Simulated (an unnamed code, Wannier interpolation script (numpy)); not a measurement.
# PtAu: Hall response under strain

How sensitive is the Hall response of PtAu to the lattice?

Main program and level: unnamed code; LDA, plane waves, spinors with spin–orbit coupling; Wannier interpolation.

## 1. Set-up

Symmetry: R-3m, No. 166, trigonal system. The conventional cell has a = 2.819 Å, b = 2.819 Å, c = 14.260 Å, α = 90.00°, β = 90.00°, γ = 120.00°. Pt has 6 Pt at 2.82 Å and 6 Au at 2.88 Å nearest. Au has 6 Au at 2.82 Å and 6 Pt at 2.88 Å nearest. Farther neighbours are not listed.

The cell is taken from the Materials Project. The cell comes from a database of computed structures and need not be a phase that has been made.

## 2. SCF on spinors, the unnamed code

A spin Hall current needs spin–orbit coupling here, so the states are spinors from the start. The run fixes the density and the energy scale for the windows of the Wannier step. A path through the zone is solved too, as a test for the model.

input.yaml reads:

```yaml
crystal:
  lattice:
    - [1.409647813, 0.8138605443, 4.7534057247]
    - [-1.409647813, 0.8138605443, 4.7534057247]
    - [0.0, -1.6277210886, 4.7534057247]
  atoms:
    - { symbol: Pt, position: [0.5, 0.5, 0.5] }
    - { symbol: Au, position: [0.0, 0.0, 0.0] }
kpoints:
  mp_grid: { grid: [9, 9, 9] }
  band_path:
    path:
      - [0.0, 0.0, 0.0]
      - [0.5, 0.5, 0.5]
      - [0.8137899856, 0.1862100144, 0.5]
      - [0.5, -0.1862100144, 0.1862100144]
      - [0.5, 0.0, 0.0]
      - [0.0, 0.0, 0.0]
    npoints: 15
scf:
  occupations: { method: fermi_dirac, width: 0.05 }
  n_extra_bands: 17
  max_iter: 120
hamiltonian:
  xc: lda
magnetization:
  noncollinear: true
  spin_orbit: true
output:
  write_bands: true
  eigenvalues: true
checkpoint:
  write: ck
```

On the command line:

```bash
$ dft run input.yaml --threads 4 --pin off --max-ram 9216MiB --backend cpu --events-out ev --progress --plain --runs-dir out
```

Numbers of over 12 decimals in the logs are rounded to 6 here.

The log of the run:

```text
[...]
k-point 0: bands = [... 33 lower, 18.9435, 19.9756, 19.9756, 20.0662, 20.0662, 20.7788, 20.7788, 24.9789, ... 13 higher]
  k-point 1: bands = [... 33 lower, 18.8974, 19.0486, 19.0486, 20.3064, 20.3064, 22.1404, 22.1404, 25.0316, ... 13 higher]
  k-point 2: bands = [... 33 lower, 18.5452, 19.4376, 19.4376, 20.0830, 20.0830, 23.4800, 23.4800, 25.9979, ... 13 higher]
  k-point 84: bands = [... 33 lower, 18.5165, 18.7097, 18.7097, 19.8574, 19.8574, 20.3496, 20.3496, 32.1819, ... 13 higher]
[key lines of the parts left out:]
SCF converged after 9 iterations
Magnetization: |M| = 0.0000 μB,  M = (+0.0000, +0.0000, +0.0000) μB
Free energy (F): -25179.191602 eV
Fermi energy:    20.947226 eV
```

Run time: 7.8 s. Hardware: 4 threads of Intel Xeon Platinum 8488C (Sapphire Rapids), shared host; peak memory 0.65 GiB; 26 s of CPU time.

Numbers from this step:

```yaml
fermi_energy: 20.95 eV
```

The run, held to time reversal, converged; its Fermi energy lies at 20.95 eV on this program's zero.

## 3. Wannier functions

Hall sums need up to millions of k-points, far too many to solve directly. Wannier functions carry the Hamiltonian from a coarse mesh to any point. States in the frozen window are kept exactly on the mesh, and the wide outer window gives the s and p orbitals states to project on.

Trial orbitals: Pt 6s, Pt 6p, Pt 5d, Au 6s, Au 6p and Au 5d (36 spinor functions). The windows are counted from the Fermi energy of the run before: outer to 38.6 eV above it, frozen to 3.0 eV.

input.yaml, the sections that differ from step 2:

```yaml
kpoints:
  mp_grid: { grid: [9, 9, 9] }
checkpoint:
  read: ck
output:
  wannier:
    kmesh: [6, 6, 6]
    projections:
      - { species: Pt, l: s, shell: 6 }
      - { species: Pt, l: p, shell: 6 }
      - { species: Pt, l: d, shell: 5 }
      - { species: Au, l: s, shell: 6 }
      - { species: Au, l: p, shell: 6 }
      - { species: Au, l: d, shell: 5 }
    seedname: w
    disentanglement:
      window: [10.97, 59.55]
      frozen_window: [10.97, 23.95]
      conv_tol: 1.0e-07
      mix: 0.5
    minimise: true
    conv_tol: 1.0e-05
    max_iter: 1500
    write_tb: true
# crystal, scf, hamiltonian, magnetization: as in step 2
```

The log of the run:

```text
[...]
Pt: the file doesn't list 6p, so it is added from the neutral free atom; the dataset's partial waves leave at most 1.5e-2 of an orbital's norm unspanned inside its sphere
Au: the file doesn't list 6p, so it is added from the neutral free atom; the dataset's partial waves leave at most 1.8e-2 of an orbital's norm unspanned inside its sphere
[...]
WARN: <dir> 46 periodic images of 46 elements of H(R) lie 4.88e-4 to 1.95e-3 Å beyond their element's nearest image, near the 9.77e-4 Å window within which an element is shared among its images; whether they share it moves the interpolated H(k) by 1.3e-2 eV (Frobenius norm, root mean square over the Brillouin zone); at the model's own mesh points H(k) does not change
[key lines of the parts left out:]
SCF converged after 3 iterations
Magnetization: |M| = 0.0000 μB,  M = (+0.0000, +0.0000, +0.0000) μB
Free energy (F): -25179.191602 eV
Fermi energy:    20.947173 eV
```

It took 45 s on 4 threads; peak memory 1.6 GiB.

This step gave:

* gauge-invariant spread: 29.06 Å²
* total spread: 36.51 Å²
* line searches of the spread: 42
* subspace iterations: 261
* mean miss of frozen states between mesh points: 0.003341 eV

## 4. Berry-phase sums

The spin Berry curvature peaks sharply where spin–orbit coupling splits states near the Fermi energy, so the sum is repeated on finer meshes, and a temperature smooths the occupation step.

A script picks the subspace from the projections, lowers the spread by a short descent, and takes spin and orbital operators from the orthonormalised projections. Pairs of states closer than 0.02 eV are damped in the spin and orbital sums (the key broadening serves the optics alone). Meshes are rounded to multiples of the Wannier mesh, and the results are averaged over the point group, which imposes its zeros and equalities. The tops of the windows are set anew from the energies on the Wannier mesh. 

berry.in reads:

```
seed = w
model = projections
fermi_energy = 20.94723
temperature = 100
threads = 4
electrons = 21
meshes = 18 18 18  36 36 36  54 54 54
reduce_mesh = true
outer_window = 10.97 59.37
frozen_window = 10.97 23.95
subspace_iterations = 15
spread_steps = 150
start = atomic
broadening = 0.1
bands_file = bands.tsv
path = 0 0 0  0.5 0.5 0.5  0.81378999 0.18621001 0.5  0.5 -0.18621001 0.18621001  0.5 0 -0  0 0 0
check_window = 1.5
```

On the command line:

```bash
$ python berry.py berry.in
```

The log of the run:

```text
Wannier interpolation of Berry-phase quantities

 bands 88, functions 36, k-points 216 (6 6 6), neighbours 8
 states in the outer window: 64 to 70; frozen: 20 to 24
 subspace: Omega_I = 29.3013 A^2 after 15 iterations; least singular value of the projections 8.39e-02; spread descent 65 steps; share on the trial orbitals 0.9918
 total spread 47.4996 A^2
   n      centre (A)                     spread (A^2)
   1    0.0000    0.0000    7.1301     1.5792
   2    0.0000    0.0000    7.1301     1.5792
   3    0.0000    0.0000    7.1301     2.1442
   4    0.0000    0.0000    7.1301     2.1442
   5    0.0000    0.0000    7.1301     2.1495
   6    0.0000    0.0000    7.1301     2.1495
[...]
sums are averaged over 24 operations of the point group (12 with time reversal)
 Fermi level of the model for 21 electrons at 100 K: 20.8892 eV (-58 meV from the typed one)

 bands on the path within 1.5 eV of the Fermi level: miss against the run's own, r.m.s. 3.4 meV, largest 22 meV (660 levels)
 model ready after 41 s

 anomalous Hall conductivity at the Fermi level (S/cm)
   mesh            T = 0: yz          zx          xy    |  T: yz          zx          xy       seconds   points summed
   18   18   18          0.0         0.0         0.0  |         0.0         0.0         0.0       4.8      5832
   36   36   36          0.0         0.0         0.0  |         0.0         0.0         0.0       5.4      6912
   54   54   54          0.0         0.0         0.0  |         0.0         0.0         0.0      14.0     18360
 mesh 18 18 18: spin Hall z:xy x:yz y:zx    1480.5    1573.5    1403.8; orbital     816.4   -1639.6    -749.6; Nernst   0.000   0.000   0.000
 mesh 36 36 36: spin Hall z:xy x:yz y:zx    1436.0    1576.7    1410.9; orbital     880.2   -1632.6    -735.2; Nernst   0.000   0.000   0.000
 mesh 54 54 54: spin Hall z:xy x:yz y:zx    1424.0    1574.5    1405.1; orbital     839.1   -1625.0    -757.3; Nernst   0.000   0.000   0.000
 largest part removed by the averaging on the shifted mesh 18 18 18 (noise of model and mesh): ahc 0, shc 51, ohc 55

 at the Fermi level, T = 100 K: states below 21.000, density of states 1.438 /eV a cell
[...]
plasma energies xx yy zz (eV):    7.791    7.791    4.626
[...]
spin Hall conductivity ((hbar/e) S/cm); rows current, columns field
   x       -38.9        0.0        0.0
             0.0       38.9     1574.5
             0.0    -1405.1        0.0
   y         0.0       38.9    -1574.5
            38.9        0.0        0.0
          1405.1        0.0        0.0
   z         0.0     1424.0        0.0
         -1424.0        0.0        0.0
             0.0        0.0        0.0
 orbital (atom-centred) Hall conductivity ((hbar/e) S/cm); rows current, columns field
   x       220.5        0.0        0.0
             0.0     -220.5    -1625.0
             0.0      757.3        0.0
   y         0.0     -220.5     1625.0
          -220.5        0.0        0.0
          -757.3        0.0        0.0
   z         0.0      839.1        0.0
          -839.1        0.0        0.0
             0.0        0.0        0.0
[...]
done after 65 s
```

It took 65 s on 4 threads; peak memory 1 GiB; 2.4 min of CPU time.

Counting electrons on the dense mesh moves the Fermi energy by -58 meV from the typed one; the mesh and smearing of the self-consistent run and the miss of the model all enter. All sums of the script use the moved value.

The model follows the run's bands within 1.5 eV of the Fermi energy to 3.4 meV r.m.s. and 22 meV at worst, inside the 50 and 400 meV that were set as limits.

On the meshes from coarse to fine the spin Hall component z:xy at 100 K reads 1480, 1436 and 1424 (hbar/e) S/cm. The last step changes it by under 1 %, so at the Fermi energy the sum has settled for this model.

T = 100 K, mesh [54, 54, 54]. Table of spin Hall conductivity by shift of the Fermi energy, zero at the neutral filling; values in (hbar/e) S/cm:

```tsv
shift of the Fermi energy (eV)	z:xy	x:yz	y:zx
-1.50	855	488	682
-1.40	861	615	821
-1.35	819	672	865
-1.25	739	939	1033
-1.20	653	1104	1089
-1.10	317	1232	1025
-1.00	-1.2	1223	874
-0.95	80.2	1310	906
-0.85	458	1584	1113
-0.75	863	1863	1374
-0.70	991	1913	1473
-0.60	1251	1903	1577
-0.55	1356	1900	1617
-0.45	1485	1849	1642
-0.35	1471	1744	1583
-0.30	1459	1714	1562
-0.20	1477	1649	1506
-0.10	1414	1607	1457
-0.05	1410	1595	1434
0.00	1424	1574	1405
0.05	1424	1564	1389
0.10	1412	1550	1381
0.20	1526	1463	1330
0.30	1547	1401	1291
0.35	1542	1338	1246
0.45	1368	1203	1140
0.55	1227	1036	997
0.60	1134	969	940
0.70	915	868	850
0.75	877	828	814
0.85	800	765	757
0.95	686	704	700
1.00	646	672	669
1.10	600	629	627
1.20	574	607	607
1.25	535	581	582
1.35	481	536	537
1.40	472	527	528
1.50	461	514	514
```

## 5. The state with spin–orbit coupling, the unnamed code

The cell is changed (volume strain -0.060, counted from the unstrained cell), and the chain is run anew.

The cell differs from the one that the last finished run ended in (a 5.024 → 4.922 Å, b 5.024 → 4.922 Å, c 5.024 → 4.922 Å).

input.yaml, the sections that differ from step 3:

```yaml
crystal:
  lattice:
    - [1.38087142, 0.79724648, 4.65637022]
    - [-1.38087142, 0.79724648, 4.65637022]
    - [0.0, -1.59449297, 4.65637022]
  atoms:
    - { symbol: Pt, position: [0.5, 0.5, 0.5] }
    - { symbol: Au, position: [0.0, 0.0, 0.0] }
kpoints:
  mp_grid: { grid: [9, 9, 9] }
  band_path:
    path:
      - [0.0, 0.0, 0.0]
      - [0.5, 0.5, 0.5]
      - [0.8137899859, 0.1862100141, 0.5]
      - [0.5000000005, -0.1862100149, 0.1862100145]
      - [0.4999999998, -8.0e-10, 0.0]
      - [0.0, 0.0, 0.0]
    npoints: 15
output:
  write_bands: true
  eigenvalues: true
checkpoint:
  write: ck
# scf, hamiltonian, magnetization: as in step 3
```

On the command line:

```bash
$ dft run input.yaml --threads 4 --pin off --max-ram 9216MiB --backend cpu --events-out ev --progress --plain --runs-dir out
```

The log of the run:

```text
[...]
Crystal: 2 atoms, lattice volume = 30.757 Å³
Basis set: ecut = 420 eV, 615 PW (Γ), FFT grids on a1−a3, a2−a3, a3
Bands: 54, of which v1, the nominal top of the filled ones, is band 37 counted from 1 (36 counted from 0)
Symmetry: 12 space group operations + 12 with time reversal
[...]
k-points: 85 of 729
[...]
k-point 0: bands = [... 33 lower, 20.5834, 21.5208, 21.5208, 21.8791, 21.8791, 22.5944, 22.5944, 27.2080, ... 13 higher]
  k-point 1: bands = [... 33 lower, 20.5234, 20.6871, 20.6871, 22.0948, 22.0948, 23.9852, 23.9852, 27.2355, ... 13 higher]
  k-point 2: bands = [... 33 lower, 20.1286, 21.1304, 21.1304, 21.8312, 21.8312, 25.4605, 25.4605, 28.1510, ... 13 higher]
  k-point 84: bands = [... 33 lower, 20.0632, 20.3619, 20.3619, 21.5951, 21.5951, 22.0991, 22.0991, 34.4611, ... 13 higher]
[key lines of the parts left out:]
SCF converged after 9 iterations
Magnetization: |M| = 0.0000 μB,  M = (+0.0000, +0.0000, +0.0000) μB
Free energy (F): -25179.247471 eV
Fermi energy:    22.785684 eV
```

Wall time 6.4 s (4 threads); peak memory 0.67 GiB; 24 s of CPU time.

Numbers from this step:

| Property | Result |
| --- | --- |
| Fermi energy | 22.79 eV |

The run, held to time reversal, converged; its Fermi energy lies at 22.79 eV on this program's zero.

## 6. The Wannier set

The Wannier step is made anew for this run.

Trial orbitals: Pt 6s, Pt 6p, Pt 5d, Au 6s, Au 6p and Au 5d (36 spinor functions). The windows are counted from the Fermi energy of the run before: outer to 40.2 eV above it, frozen to 3.0 eV.

input.yaml, the sections that differ from step 5:

```yaml
kpoints:
  mp_grid: { grid: [9, 9, 9] }
checkpoint:
  read: ck
output:
  wannier:
    kmesh: [6, 6, 6]
    projections:
      - { species: Pt, l: s, shell: 6 }
      - { species: Pt, l: p, shell: 6 }
      - { species: Pt, l: d, shell: 5 }
      - { species: Au, l: s, shell: 6 }
      - { species: Au, l: p, shell: 6 }
      - { species: Au, l: d, shell: 5 }
    seedname: w
    disentanglement: { window: [12.12, 63.02], frozen_window: [12.12, 25.79] }
# crystal, scf, hamiltonian, magnetization: as in step 5
```

The log of the run:

```text
[...]
Crystal: 2 atoms, lattice volume = 30.757 Å³
Basis set: ecut = 420 eV, 615 PW (Γ), FFT grids on a1−a3, a2−a3, a3
Bands: 54, of which v1, the nominal top of the filled ones, is band 37 counted from 1 (36 counted from 0)
Symmetry: 12 space group operations + 12 with time reversal
[...]
k-points: 85 of 729
[...]
k-point 0: bands = [... 33 lower, 20.5833, 21.5208, 21.5208, 21.8790, 21.8790, 22.5944, 22.5944, 27.2080, ... 13 higher]
  k-point 1: bands = [... 33 lower, 20.5234, 20.6870, 20.6870, 22.0948, 22.0948, 23.9852, 23.9852, 27.2355, ... 13 higher]
  k-point 2: bands = [... 33 lower, 20.1286, 21.1304, 21.1304, 21.8312, 21.8312, 25.4605, 25.4605, 28.1510, ... 13 higher]
  k-point 84: bands = [... 33 lower, 20.0632, 20.3619, 20.3619, 21.5951, 21.5951, 22.0991, 22.0991, 34.4611, ... 13 higher]
[key lines of the parts left out:]
SCF converged after 3 iterations
Magnetization: |M| = 0.0000 μB,  M = (+0.0000, +0.0000, +0.0000) μB
Free energy (F): -25179.247471 eV
Fermi energy:    22.785649 eV
```

Run time: 28 s. Hardware: 4 threads; peak memory 1.5 GiB.

The run wrote the overlaps, projections and energies for the next step.

## 7. Berry-phase sums

The script again builds its own model from the overlaps and sums it.

berry.in reads:

```
seed = w
model = projections
fermi_energy = 22.78568
temperature = 100
threads = 4
electrons = 21
meshes = 18 18 18  36 36 36  54 54 54
reduce_mesh = true
outer_window = 12.12 62.13
frozen_window = 12.12 25.79
subspace_iterations = 15
spread_steps = 150
start = atomic
broadening = 0.05
bands_file = bands.tsv
path = 0 0 0  0.5 0.5 0.5  0.81378999 0.18621001 0.5  0.5 -0.18621001 0.18621001  0.5 -8e-10 0  0 0 0
check_window = 1.5
```

On the command line:

```bash
$ python berry.py berry.in
```

The log of the run:

```text
Wannier interpolation of Berry-phase quantities

 bands 88, functions 36, k-points 216 (6 6 6), neighbours 8
 states in the outer window: 64 to 70; frozen: 20 to 24
 subspace: Omega_I = 29.2282 A^2 after 15 iterations; least singular value of the projections 7.67e-02; spread descent 87 steps; share on the trial orbitals 0.9915
 total spread 47.1740 A^2
   n      centre (A)                     spread (A^2)
   1   -0.0005   -0.0001    6.9844     1.5376
   2    0.0007    0.0004    6.9847     1.5376
   3    0.0000    0.0000    6.9848     2.1229
   4    0.0000    0.0000    6.9843     2.1229
   5    0.0006    0.0000    6.9846     2.1463
   6   -0.0008    0.0000    6.9846     2.1463
[...]
sums are averaged over 24 operations of the point group (12 with time reversal)
 Fermi level of the model for 21 electrons at 100 K: 22.7098 eV (-76 meV from the typed one)

 bands on the path within 1.5 eV of the Fermi level: miss against the run's own, r.m.s. 3.3 meV, largest 19 meV (652 levels)
 model ready after 49 s

 anomalous Hall conductivity at the Fermi level (S/cm)
   mesh            T = 0: yz          zx          xy    |  T: yz          zx          xy       seconds   points summed
   18   18   18          0.0         0.0         0.0  |         0.0         0.0         0.0       4.8      5832
   36   36   36          0.0         0.0         0.0  |         0.0         0.0         0.0       5.3      6912
   54   54   54          0.0         0.0         0.0  |         0.0         0.0         0.0      14.3     18360
 mesh 18 18 18: spin Hall z:xy x:yz y:zx    1435.4    1682.3    1456.0; orbital     950.4   -1558.8    -760.0; Nernst   0.000   0.000   0.000
 mesh 36 36 36: spin Hall z:xy x:yz y:zx    1391.2    1679.6    1466.2; orbital     977.0   -1573.9    -755.3; Nernst   0.000   0.000   0.000
 mesh 54 54 54: spin Hall z:xy x:yz y:zx    1391.5    1661.8    1457.9; orbital     972.5   -1628.5    -765.4; Nernst   0.000   0.000   0.000
 largest part removed by the averaging on the shifted mesh 18 18 18 (noise of model and mesh): ahc 0, shc 51, ohc 77

 at the Fermi level, T = 100 K: states below 20.998, density of states 1.415 /eV a cell
[...]
plasma energies xx yy zz (eV):    8.317    8.317    5.859
[...]
spin Hall conductivity ((hbar/e) S/cm); rows current, columns field
   x       -33.8        0.0        0.0
             0.0       33.8     1661.8
             0.0    -1457.9        0.0
   y         0.0       33.8    -1661.8
            33.8        0.0        0.0
          1457.9        0.0        0.0
   z         0.0     1391.5        0.0
         -1391.5        0.0        0.0
             0.0        0.0        0.0
 orbital (atom-centred) Hall conductivity ((hbar/e) S/cm); rows current, columns field
   x       263.2        0.0        0.0
             0.0     -263.2    -1628.5
             0.0      765.4        0.0
   y         0.0     -263.2     1628.5
          -263.2        0.0        0.0
          -765.4        0.0        0.0
   z         0.0      972.5        0.0
          -972.5        0.0        0.0
             0.0        0.0        0.0
[...]
done after 74 s
```

Elapsed: 74 s, on 4 threads; peak memory 1 GiB.

Counting electrons on the dense mesh moves the Fermi energy by -76 meV from the typed one; the mesh and smearing of the self-consistent run and the miss of the model all enter. All sums of the script use the moved value.

The model follows the run's bands within 1.5 eV of the Fermi energy to 3.3 meV r.m.s. and 19 meV at worst, inside the 50 and 400 meV that were set as limits.

On the meshes from coarse to fine the spin Hall component z:xy at 100 K reads 1435, 1391 and 1392 (hbar/e) S/cm. The last step changes it by under 1 %, so at the Fermi energy the sum has settled for this model.

[end of part 1 of 2]

[Logs and program files are shortened in this print: banners, set-up blocks, solver, clock and traceback lines can be left out without a mark of their own.]

[Logs are printed without paths, hosts, clocks, repeated set-up lines and the standing remarks that a program may print on its own settings, such as how far it seeks lower states.]

[Hosts, paths, dates, database ids (printed as entryN), source tags and the programs' standing remarks are cut or masked in the printed files.]

[Where a cell is said to come from a database of computed structures, the database is the Materials Project.]

[Lattice constants of own cells that a recipe calls measured were typed without a cited source.]
